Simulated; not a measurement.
# Calculated records

### LaMnSi2: which magnetic order is lowest

The structure is orthorhombic, space group Cmcm (No. 63). Conventional cell: a = 4.191 Å, b = 17.680 Å, c = 4.073 Å, α = 90.00°, β = 90.00°, γ = 90.00°. Nearest to La lie 11 Si at 3.11 to 3.73 Å and 4 Mn at 3.28 to 3.30 Å. Nearest to Mn lie 4 Si at 2.33 to 2.42 Å and 4 Mn at 2.92 Å and 4 La at 3.28 to 3.30 Å. Nearest to Si lie 3 Si at 2.46 to 2.58 Å and 6 La at 3.11 to 3.38 Å. Nearest to Si lie 4 Mn at 2.33 to 2.42 Å and 5 Si at 2.46 to 3.74 Å and 5 La at 3.24 to 3.73 Å. Farther neighbours are not listed.

```
method                            : PBE; plane-wave spin-polarised DFT, collinear, PAW, self-consistent single point; PAW set soft_1 (and 2 further levels or steps)
program                           : unnamed code
settings of one run               : cutoff 420 eV, 8×8×8 k-mesh, Fermi-Dirac occupations, smearing width 0.05 eV, search for lower states off, start orbitals atoms, PAW set soft 1
cost                              : 3 runs, 25 min in all on 4 threads of Arm Neoverse V1, shared host (the runs of this entry)
notes                             : The run is spin-polarised, with a total moment of 3.45 μB a cell. Functional: PBE. The cell is a database entry; whether it is the phase that this substance takes at low temperature was not checked, so the results belong to this structure alone. The program’s own search for lower states was off in the run that this rests on.
lowest state found                : ferromagnetic (initial ferro ++)
largest site moment in that state : 1.71 μB
net moment a cell in that state   : 3.45 μB
next state                        : antiferromagnetic, 102 meV a magnetic atom higher
```

Of the runs that finished, the ferromagnetic state from the start «ferro ++» lies lowest, with moments up to 1.71 μB, 102 meV a magnetic atom below the next, an antiferromagnetic state. A coupling run on the lowest state with moments reads a negative rotation (-35 meV a cell at q = (0.38, -0.38, 0.00) of its cell, a point of a coarse mesh), so another order, collinear or not, may lie lower; for orders in the ranking the self-consistent energies outweigh this reading.

[Logs and program files are shortened in this print: banners, set-up blocks, solver, clock and traceback lines can be left out without a mark of their own.]

[Logs are printed without paths, hosts, clocks, repeated set-up lines and the standing remarks that a program may print on its own settings, such as how far it seeks lower states.]

[Hosts, paths, dates, database ids (printed as entryN), source tags and the programs' standing remarks are cut or masked in the printed files.]

[Where a cell is said to come from a database of computed structures, the database is the Materials Project.]
